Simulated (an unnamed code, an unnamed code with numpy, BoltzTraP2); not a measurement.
# CdS (Hawleyite): deformation potentials from strained cells

Wanted: volume and shear deformation potentials of CdS (Hawleyite), with elastic constants from the same runs.

Main program and level: unnamed code; DFT PBEsol, scalar-relativistic, plane waves, PAW.

**1. Set-up**

The structure is cubic, space group F-43m (No. 216). Conventional cell: a = 5.833 Å, b = 5.833 Å, c = 5.833 Å, α = 90.00°, β = 90.00°, γ = 90.00°. Cd has 4 S at 2.53 Å nearest. S has 4 Cd at 2.53 Å nearest. Farther neighbours and most contacts between anions are not listed.

**2. The cell as tabulated**

The cell keeps its given size, so that the results do not carry the functional's error in volume. Symmetry or small forces leave the ions in place.

File input.yaml:

```yaml
crystal:
  lattice:
    - [0.0, 2.9165, 2.9165]
    - [2.9165, 0.0, 2.9165]
    - [2.9165, 2.9165, 0.0]
  atoms:
    - { symbol: Cd, position: [0.0, 0.0, 0.0] }
    - { symbol: S, position: [0.75, 0.75, 0.75] }
kpoints:
  mp_grid: { grid: [8, 8, 8] }
hamiltonian:
  xc: pbesol
scf:
  occupations: { method: gaussian, width: 0.02 }
output:
  forces: true
  stress: true
  eigenvalues: true
  populations: true
```

Launch:

```
$ dft run input.yaml --threads 4 --pin off --max-ram 9216MiB --backend cpu --events-out ev --progress --plain --runs-dir out
```

Numbers of over 12 decimals in the logs are rounded to 6 here.

The program printed:

```text
Engine: dft, aarch64-unknown-linux-gnu
Pseudopotentials: kind: paw
Pseudopotential: Cd, paw, valence charge 20, recommended cutoff 420 eV (normal), Cd.paw
Pseudopotential: S, paw, valence charge 6, recommended cutoff 420 eV (normal), S.paw
Functional definition: PBEsol
  exchange = pbesol_x
  correlation = pbesol_c
Crystal: 2 atoms, lattice volume = 49.615 Å³
[...]
k-point 1: bands = [... 9 lower, -0.4331, 5.7457, 6.6800, 6.6800, 8.6736, 12.9523, 13.4241, 13.4241]
  k-point 2: bands = [... 9 lower, -0.4279, 4.2658, 6.4010, 6.4010, 9.4663, 12.9468, 13.7314, 13.7314]
  k-point 28: bands = [... 9 lower, 0.2035, 2.8460, 4.4910, 4.5786, 12.0988, 12.1668, 13.8975, 14.6672]
--- Löwdin populations: 2 sites ---
  site symbol       q [e]
     0     Cd     18.7397
     1      S      7.0563
  spilling = 0.007844 (of n_electrons = 26.000000)
[key lines of the parts left out:]
SCF converged after 6 iterations
Free energy (F): -9070.222837 eV
Fermi energy:    7.305787 eV
P = ⅓ Tr σ = -0.2711 GPa (-2.711 kbar)
```

Wall time 0.84 s (4 threads of Arm Neoverse V2, shared host); peak memory 0.33 GiB; 2.7 s of CPU time.

This step gave:

* free energy: -9070.2228 eV
* pressure: -0.2711 GPa
* energy per atom: -4535.1114 eV
* volume per atom: 24.81 Å³
* VBM k: 0, 0, 0
* CBM k: 0, 0, 0
* gap on the ground-state mesh: 1.003 eV
* direct gap on the ground-state mesh: 1.003 eV

At this level the gap is 1.00 eV on the k-mesh of the self-consistent run, which can miss the band edges.

**3. Curvature at the band edges**

Central differences along 13 directions give the curvature at each extremum. Two step lengths are used, which the caption names.

input.yaml, the sections that differ from step 2:

```yaml
scf:
  occupations: { method: gaussian, width: 0.01 }
  n_extra_bands: 8
output:
  eigenvalues: true
  eigenstates:
    kpoints:
      - [0.0, 0.0, 0.0]
      - [0.0, 0.003713403, 0.003713403]
      - [0.003713403, 0.0, 0.003713403]
      - [0.003713403, 0.003713403, 0.0]
      - [0.002625773, 0.002625773, 0.005251545]
      - [-0.002625773, 0.002625773, 0.0]
      - [0.002625773, 0.005251545, 0.002625773]
      - [-0.002625773, 0.0, 0.002625773]
      [... 98 more points cut here ...]
checkpoint:
  read: start.run
  write: ck
  compress: false
  write_wavefunctions: false
  write_every: 100000
# crystal, kpoints, hamiltonian: as in step 2
```

The program printed:

```text
Warning: checkpoint.read: basis.xc_grid differs: saved 2, current 1 (points along each axis for each point of the dense box; where the key is left out runs that use forces, runs that use the stress, dielectric runs by a finite field, finite-displacement phonons, runs of phonons.displacement_patterns under a GGA or a meta-GGA, phonons by method: dfpt, dielectric runs by the response, runs on support functions, runs on [...]
[...]
--- Band table (eV; the first three rows and the last of 29) ---
  k-point 0: bands = [... 9 lower, -0.4321, 6.8040, 6.8040, 6.8040, 7.8070, 13.2241, 13.2241, 13.2241, ... 4 higher]
  k-point 1: bands = [... 9 lower, -0.4332, 5.7456, 6.6800, 6.6800, 8.6736, 12.9523, 13.4241, 13.4241, ... 4 higher]
  k-point 2: bands = [... 9 lower, -0.4280, 4.2658, 6.4010, 6.4010, 9.4662, 12.9468, 13.7314, 13.7314, ... 4 higher]
  k-point 28: bands = [... 9 lower, 0.2034, 2.8460, 4.4909, 4.5786, 12.0988, 12.1668, 13.8975, 14.6672, ... 4 higher]
[key lines of the parts left out:]
SCF converged after 2 iterations
Free energy (F): -9070.222852 eV
Fermi energy:    7.305590 eV
```

The job ended after 2.5 s (4 threads; peak memory 0.32 GiB; 9.1 s of CPU time).

Numbers from this step:

```yaml
free_energy: -9070.2229 eV
gap: 1.003 eV
least_direct_gap_at_the_extrema: 1.003 eV
```

Principal masses from central differences at 0.008 and 0.03 1/Å; none where several bands meet, where no mass tensor could be fitted or where the gap at the point is too small for a parabola. Band extrema:

```csv
band,point,k1,k2,k3,valleys in the zone,degeneracy,E - E_VBM (eV),direct gap there (eV),m1 (m_e),m2 (m_e),m3 (m_e),DOS mass of one valley (m_e),conductivity mass (m_e),non-parabolicity (1/eV)
conduction,Γ,0,0,0,1,1,1.003,1.003,0.112,0.112,0.112,0.112,0.112,0.98
valence,Γ,0,0,0,1,3,0,1.003,-,-,-,-,-,-
```

The refined gap is 1.003 eV, within a few meV of the value on the ground-state mesh. The valence top is threefold here, which spin–orbit coupling would split.

**4. Strained cell: uniform, +0.5 %**

Uniform scaling of the cell gives the volume potentials and the stiffness against it.

The cell differs from the one that the last finished run ended in (a 4.125 → 4.145 Å, b 4.125 → 4.145 Å, c 4.125 → 4.145 Å).

File input.yaml:

```yaml
crystal:
  lattice:
    - [0.0, 2.9310825, 2.9310825]
    - [2.9310825, 0.0, 2.9310825]
    - [2.9310825, 2.9310825, 0.0]
  atoms:
    - { symbol: Cd, position: [0.0, 0.0, 0.0] }
    - { symbol: S, position: [0.75, 0.75, 0.75] }
kpoints:
  mp_grid: { grid: [6, 6, 6] }
hamiltonian:
  xc: pbesol
scf:
  occupations: { method: gaussian, width: 0.01 }
  n_extra_bands: 8
output:
  forces: true
  stress: true
  eigenvalues: true
  eigenstates: { kpoints: [[0.0, 0.0, 0.0], [0.0, 0.0, 0.0]] }
  write_potential: true
  volumetric_format: npy
```

The program printed:

```text
[...]
Crystal: 2 atoms, lattice volume = 50.363 Å³
Basis set: ecut = 420 eV, 941 PW (Γ), exchange–correlation on 60×60×60 points (8 copies of the dense FFT grid, shifted against one another)
Bands: 21, of which v1, the nominal top of the filled ones, is band 13 counted from 1 (12 counted from 0)
Symmetry: 24 space group operations
[...]
k-points: 16 of 216 (time reversal used)
[...]
k-point 0: bands = [... 9 lower, -0.6077, 6.5965, 6.5965, 6.5965, 7.5678, 13.0189, 13.0189, 13.0189, ... 4 higher]
  k-point 1: bands = [... 9 lower, -0.6086, 5.0645, 6.3940, 6.3940, 8.7589, 12.6538, 13.3317, 13.3317, ... 4 higher]
  k-point 2: bands = [... 9 lower, -0.5919, 3.1942, 6.0260, 6.0260, 9.4232, 13.1418, 13.5583, 13.5583, ... 4 higher]
  k-point 15: bands = [... 9 lower, -0.0387, 2.6937, 4.4416, 4.5008, 11.1865, 11.5737, 14.6076, 14.7872, ... 4 higher]
[key lines of the parts left out:]
SCF converged after 6 iterations
Free energy (F): -9070.217024 eV
Fermi energy:    7.082237 eV
P = ⅓ Tr σ = -1.1327 GPa (-11.327 kbar)
```

Wall time 0.75 s (4 threads); peak memory 0.32 GiB.

From the run's Fermi level; bands 1 to 13 are filled. Levels at the listed points:

```csv
k1,k2,k3,band 11 (eV),band 12 (eV),band 13 (eV),band 14 (eV),band 15 (eV),band 16 (eV)
0,0,0,-0.4857,-0.4857,-0.4857,0.4856,5.937,5.937
0,0,0,-0.4857,-0.4857,-0.4857,0.4856,5.937,5.937
```

The pressure is -1.13 GPa.

The run ends at a pressure of -1.13 GPa.

**5. Strained cell: uniform, -0.5 %**

The same strain reversed: the difference of the two runs gives the linear term.

The cell differs from the one that the last finished run ended in (a 4.145 → 4.104 Å, b 4.145 → 4.104 Å, c 4.145 → 4.104 Å).

Changes to input.yaml since step 4:

```diff
@@ -2,5 +2,5 @@
   lattice:
-    - [0.0, 2.9310825, 2.9310825]
-    - [2.9310825, 0.0, 2.9310825]
-    - [2.9310825, 2.9310825, 0.0]
+    - [0.0, 2.9019175, 2.9019175]
+    - [2.9019175, 0.0, 2.9019175]
+    - [2.9019175, 2.9019175, 0.0]
   atoms:
```

The program printed:

```text
[...]
Crystal: 2 atoms, lattice volume = 48.875 Å³
Basis set: ecut = 420 eV, 941 PW (Γ), exchange–correlation on 60×60×60 points (8 copies of the dense FFT grid, shifted against one another)
Bands: 21, of which v1, the nominal top of the filled ones, is band 13 counted from 1 (12 counted from 0)
Symmetry: 24 space group operations
[...]
k-points: 16 of 216 (time reversal used)
[...]
k-point 0: bands = [... 9 lower, -0.2537, 7.0217, 7.0217, 7.0217, 8.0537, 13.4347, 13.4347, 13.4347, ... 4 higher]
  k-point 1: bands = [... 9 lower, -0.2547, 5.4558, 6.8069, 6.8069, 9.2473, 13.0860, 13.7596, 13.7596, ... 4 higher]
  k-point 2: bands = [... 9 lower, -0.2365, 3.5048, 6.4174, 6.4174, 9.8984, 13.6249, 13.9885, 13.9885, ... 4 higher]
  k-point 15: bands = [... 9 lower, 0.3597, 2.9771, 4.7382, 4.8188, 11.5908, 12.0877, 15.1052, 15.2495, ... 4 higher]
[key lines of the parts left out:]
SCF converged after 6 iterations
Free energy (F): -9070.219389 eV
Fermi energy:    7.537713 eV
P = ⅓ Tr σ = 0.6758 GPa (6.758 kbar)
```

Wall time 0.75 s (4 threads); peak memory 0.32 GiB.

From the run's Fermi level; bands 1 to 13 are filled. Levels at the listed points:

```csv
k1,k2,k3,band 11 (eV),band 12 (eV),band 13 (eV),band 14 (eV),band 15 (eV),band 16 (eV)
0,0,0,-0.516,-0.516,-0.516,0.5159,5.897,5.897
0,0,0,-0.516,-0.516,-0.516,0.5159,5.897,5.897
```

The pressure is 0.68 GPa.

The run ends at a pressure of 0.68 GPa.

**6. Strained cell: along z, +0.5 %**

A stretch along z lowers the symmetry: it can split degenerate edges and shift valleys on the z axis against those on x and y.

The cell differs from the one that the last finished run ended in (a 4.104 → 4.135 Å, b 4.104 → 4.135 Å, c 4.104 → 4.125 Å).

Changes to input.yaml since step 5:

```diff
@@ -2,5 +2,5 @@
   lattice:
-    - [0.0, 2.9019175, 2.9019175]
-    - [2.9019175, 0.0, 2.9019175]
-    - [2.9019175, 2.9019175, 0.0]
+    - [0.0, 2.9165, 2.9310825]
+    - [2.9165, 0.0, 2.9310825]
+    - [2.9165, 2.9165, 0.0]
   atoms:
```

The program printed:

```text
[...]
Crystal: 2 atoms, lattice volume = 49.863 Å³
Basis set: ecut = 420 eV, 941 PW (Γ), exchange–correlation on 60×60×60 points (8 copies of the dense FFT grid, shifted against one another)
Bands: 21, of which v1, the nominal top of the filled ones, is band 13 counted from 1 (12 counted from 0)
Symmetry: 8 space group operations
[...]
k-points: 30 of 216 (time reversal used)
[...]
k-point 0: bands = [... 9 lower, -0.4896, 6.7258, 6.7412, 6.7412, 7.7277, 13.1551, 13.1565, 13.1565, ... 4 higher]
  k-point 1: bands = [... 9 lower, -0.4909, 5.1929, 6.5231, 6.5360, 8.9197, 12.7960, 13.4687, 13.4772, ... 4 higher]
  k-point 2: bands = [... 9 lower, -0.4739, 3.2961, 6.1455, 6.1635, 9.5797, 13.3000, 13.6856, 13.7158, ... 4 higher]
  k-point 29: bands = [... 9 lower, -0.0584, 2.7289, 4.8586, 4.8586, 10.1502, 11.0068, 15.7149, 17.3739, ... 4 higher]
[key lines of the parts left out:]
SCF converged after 6 iterations
Free energy (F): -9070.219631 eV
Fermi energy:    7.234473 eV
P = ⅓ Tr σ = -0.5601 GPa (-5.601 kbar)
```

The job ended after 1.1 s (4 threads; peak memory 0.34 GiB).

From the run's Fermi level; bands 1 to 13 are filled. Levels at the listed points:

```csv
k1,k2,k3,band 11 (eV),band 12 (eV),band 13 (eV),band 14 (eV),band 15 (eV),band 16 (eV)
0,0,0,-0.5086,-0.4933,-0.4933,0.4932,5.921,5.922
0,0,0,-0.5086,-0.4933,-0.4933,0.4932,5.921,5.922
```

The run ends at a pressure of -0.56 GPa.

**7. Strained cell: along z, -0.5 %**

The same strain reversed: the difference of the two runs gives the linear term.

The cell differs from the one that the last finished run ended in (a 4.135 → 4.114 Å, b 4.135 → 4.114 Å, γ 59.8 → 60.2°).

Changes to input.yaml since step 6:

```diff
@@ -2,4 +2,4 @@
   lattice:
-    - [0.0, 2.9165, 2.9310825]
-    - [2.9165, 0.0, 2.9310825]
+    - [0.0, 2.9165, 2.9019175]
+    - [2.9165, 0.0, 2.9019175]
     - [2.9165, 2.9165, 0.0]
```

The program printed:

```text
[...]
Crystal: 2 atoms, lattice volume = 49.367 Å³
Basis set: ecut = 420 eV, 941 PW (Γ), exchange–correlation on 60×60×60 points (8 copies of the dense FFT grid, shifted against one another)
Bands: 21, of which v1, the nominal top of the filled ones, is band 13 counted from 1 (12 counted from 0)
Symmetry: 8 space group operations
[...]
k-points: 30 of 216 (time reversal used)
[...]
k-point 0: bands = [... 9 lower, -0.3715, 6.8727, 6.8727, 6.8880, 7.8896, 13.2941, 13.2941, 13.2958, ... 4 higher]
  k-point 1: bands = [... 9 lower, -0.3729, 5.3233, 6.6607, 6.6737, 9.0825, 12.9400, 13.6110, 13.6202, ... 4 higher]
  k-point 2: bands = [... 9 lower, -0.3557, 3.3996, 6.2760, 6.2940, 9.7381, 13.4610, 13.8276, 13.8607, ... 4 higher]
  k-point 29: bands = [... 9 lower, 0.0830, 2.8670, 4.9380, 4.9380, 10.2503, 11.1025, 15.9663, 17.5583, ... 4 higher]
[key lines of the parts left out:]
SCF converged after 6 iterations
Free energy (F): -9070.220436 eV
Fermi energy:    7.388791 eV
P = ⅓ Tr σ = 0.0425 GPa (0.425 kbar)
```

Wall time 1.1 s (4 threads); peak memory 0.34 GiB.

From the run's Fermi level; bands 1 to 13 are filled. Levels at the listed points:

```csv
k1,k2,k3,band 11 (eV),band 12 (eV),band 13 (eV),band 14 (eV),band 15 (eV),band 16 (eV)
0,0,0,-0.5161,-0.5161,-0.5008,0.5008,5.905,5.905
0,0,0,-0.5161,-0.5161,-0.5008,0.5008,5.905,5.905
```

The run ends at a pressure of 0.04 GPa.

**8. Strained cell: shear along [111], +0.5 %**

A shear along [111] gives the trigonal potential and C44. The ions follow it, since the sublattices can shift against each other.

The cell differs from the one that the last finished run ended in (a 4.114 → 4.145 Å, b 4.114 → 4.145 Å, c 4.125 → 4.145 Å, α 59.9 → 59.3°, β 59.9 → 59.3°, γ 60.2 → 59.3°).

input.yaml, the sections that differ from step 7:

```yaml
crystal:
  lattice:
    - [0.029165, 2.9310825, 2.9310825]
    - [2.9310825, 0.029165, 2.9310825]
    - [2.9310825, 2.9310825, 0.029165]
  atoms:
    - { symbol: Cd, position: [0.0, 0.0, 0.0] }
    - { symbol: S, position: [0.75, 0.75, 0.75] }
relax:
  adjacent_minimum: "off"
  f_tol: 0.002
  max_steps: 30
# kpoints, hamiltonian, scf, output: as in step 7
```

The program printed:

```text
[...]
k-point 31: bands = [... 9 lower, -0.0735, 2.2933, 6.0785, 6.0785, 9.7833, 13.7819, 13.7819, 14.0534, ... 4 higher]
--- Relaxed structure (4 steps of the walk, 4 accepted, 0 SCFs on fresh bases) ---
  F+E_penalty+E_count = -9070.21908590 eV   max|allowed force component| = 8.872e-4 eV/Å
  atoms:
    - { symbol: Cd, position: [-0.00109826, -0.00109826, -0.00109826] }
    - { symbol: S, position: [0.751098, 0.751098, 0.751098] }
[key lines of the parts left out:]
SCF converged after 2 iterations
Free energy (F): -9070.219086 eV
Fermi energy:    7.316843 eV
P = ⅓ Tr σ = -0.2674 GPa (-2.674 kbar)
```

Wall time 3.1 s (4 threads); peak memory 0.35 GiB; 11 s of CPU time.

From the run's Fermi level; bands 1 to 13 are filled. Levels at the listed points:

```csv
k1,k2,k3,band 11 (eV),band 12 (eV),band 13 (eV),band 14 (eV),band 15 (eV),band 16 (eV)
0,0,0,-0.5499,-0.4898,-0.4898,0.4898,5.791,5.972
0,0,0,-0.5499,-0.4898,-0.4898,0.4898,5.791,5.972
```

The relaxation ends 0.6 meV an atom lower, with a largest force component of 8.9e-4 eV/Å.

**9. Strained cell: shear along [111], -0.5 %**

The opposite sign, so that central differences cancel the even orders.

The cell differs from the one that the last finished run ended in (a 4.145 → 4.104 Å, b 4.145 → 4.104 Å, c 4.145 → 4.104 Å, α 59.3 → 60.7°, β 59.3 → 60.7°, γ 59.3 → 60.7°).

Changes to input.yaml since step 8:

```diff
@@ -2,5 +2,5 @@
   lattice:
-    - [0.029165, 2.9310825, 2.9310825]
-    - [2.9310825, 0.029165, 2.9310825]
-    - [2.9310825, 2.9310825, 0.029165]
+    - [-0.029165, 2.9019175, 2.9019175]
+    - [2.9019175, -0.029165, 2.9019175]
+    - [2.9019175, 2.9019175, -0.029165]
   atoms:
```

The program printed:

```text
[...]
Crystal: 2 atoms, lattice volume = 49.612 Å³
Basis set: ecut = 420 eV, 941 PW (Γ), exchange–correlation on 60×60×60 points (8 copies of the dense FFT grid, shifted against one another)
Bands: 21, of which v1, the nominal top of the filled ones, is band 13 counted from 1 (12 counted from 0)
Symmetry: 6 space group operations
[...]
k-point 31: bands = [... 9 lower, -0.0287, 2.3749, 6.0110, 6.0110, 9.6023, 13.6093, 13.6093, 14.1675, ... 4 higher]
--- Relaxed structure (4 steps of the walk, 4 accepted, 0 SCFs on fresh bases) ---
  F+E_penalty+E_count = -9070.21909516 eV   max|allowed force component| = 9.545e-4 eV/Å
  atoms:
    - { symbol: Cd, position: [0.00110484, 0.00110484, 0.00110484] }
    - { symbol: S, position: [0.748895, 0.748895, 0.748895] }
[key lines of the parts left out:]
SCF converged after 2 iterations
Free energy (F): -9070.219095 eV
Fermi energy:    7.325014 eV
P = ⅓ Tr σ = -0.2668 GPa (-2.668 kbar)
```

Run time: 3 s. Hardware: 4 threads; peak memory 0.35 GiB; 11 s of CPU time.

From the run's Fermi level; bands 1 to 13 are filled. Levels at the listed points:

```csv
k1,k2,k3,band 11 (eV),band 12 (eV),band 13 (eV),band 14 (eV),band 15 (eV),band 16 (eV)
0,0,0,-0.5362,-0.5362,-0.4818,0.4818,5.84,5.84
0,0,0,-0.5362,-0.5362,-0.4818,0.4818,5.84,5.84
```

The relaxation ends 0.6 meV an atom lower, with a largest force component of 9.5e-4 eV/Å.

**10. Deformation potentials**

Levels of different cells share no zero. Differences between bands need none; single edges are taken against the potential at the nuclei and a deep semicore band.

This step: DFT PBEsol, scalar-relativistic, plane waves, PAW (unnamed code with numpy post-processing).

This step gave:

```yaml
bulk_modulus: 60.3 GPa
conduction_volume_potential: -4.02 eV, from the deepest semicore band
valence_volume_potential: -1.996 eV, from the deepest semicore band
c11: 73.5 GPa
c12: 53.7 GPa
c44: 26.5 GPa
shear_deformation_potential_b: -1.023 eV (Bir-Pikus, valence band at Γ)
shear_deformation_potential_d: -2.203 eV (Bir-Pikus, valence band at Γ)
effective_acoustic_potentials: 4.02, 4.38 eV, electrons and holes, as the scattering model takes them: the volume part, with a shear part where a uniaxial potential or b and d were obtained; below cubic symmetry the r.m.s. over the strain directions that were run, each counted once
volume_deformation_potential_of_the_gap: -2.024 eV, dE_gap/dlnV
pressure_coefficient_of_the_gap: 33.6 meV/GPa
```

Central differences at +-0.005; hydro per unit volume strain; trig: xy = yz = xz; mean over a degenerate set; potential at the nuclei: smooth potential under a Gaussian of 0.2 Å, mean over atoms; neither reference gives absolute potentials. Deformation, by row:

```csv
strain,band,point,kx (Å⁻¹),ky (Å⁻¹),kz (Å⁻¹),"dE/d(strain), from the electrostatic potential at the nuclei (eV)",the same from the deepest semicore band (eV),lowest branch less the mean (eV),highest branch less the mean (eV)
hydro,conduction,Γ,0,0,0,-4.246,-4.02,-,-
hydro,valence,Γ,0,0,0,-2.222,-1.996,0,0
zz,conduction,Γ,0,0,0,-4.239,-4.017,-,-
zz,valence,Γ,0,0,0,-2.214,-1.992,-2.046,1.023
trig,conduction,Γ,0,0,0,-0.021,-0.017,-,-
trig,valence,Γ,0,0,0,0.001,0.004,-7.632,3.816
```

One per cent more volume, by uniform scaling, moves the gap of 1.00 eV by -20 meV.

**11. Outcome**

| Property | Result |
| --- | --- |
| bulk modulus | 60.3 GPa |
| conduction volume potential | -4.02 eV, from the deepest semicore band |
| valence volume potential | -1.996 eV, from the deepest semicore band |
| C11 | 73.5 GPa |
| C12 | 53.7 GPa |
| C44 | 26.5 GPa |
| shear deformation potential b | -1.023 eV (Bir-Pikus, valence band at Γ) |
| shear deformation potential d | -2.203 eV (Bir-Pikus, valence band at Γ) |
| effective acoustic potentials | 4.02, 4.38 eV, electrons and holes, as the scattering model takes them: the volume part, with a shear part where a uniaxial potential or b and d were obtained; below cubic symmetry the r.m.s. over the strain directions that were run, each counted once |
| volume deformation potential of the gap | -2.024 eV, dE_gap/dlnV |
| pressure coefficient of the gap | 33.6 meV/GPa |

The gap changes by -2.02 eV per unit of uniform volume strain, and by 34 meV per GPa of hydrostatic pressure. Uniform shrinking of the cell opens the gap. Differences between bands need no reference. Shifts of a single edge depend on the reference, and neither one used here is absolute. Spin–orbit coupling is left out, which can shift and split bands of the heavier elements.

[Launcher and loader lines and one remark on files are left out of these logs.]

[Logs are printed without paths, hosts, clocks, repeated set-up lines and the standing remarks that a program may print on its own settings, such as how far it seeks lower states.]

[Hosts, paths, dates, database ids (printed as entryN), source tags and the programs' standing remarks are cut or masked in the printed files.]
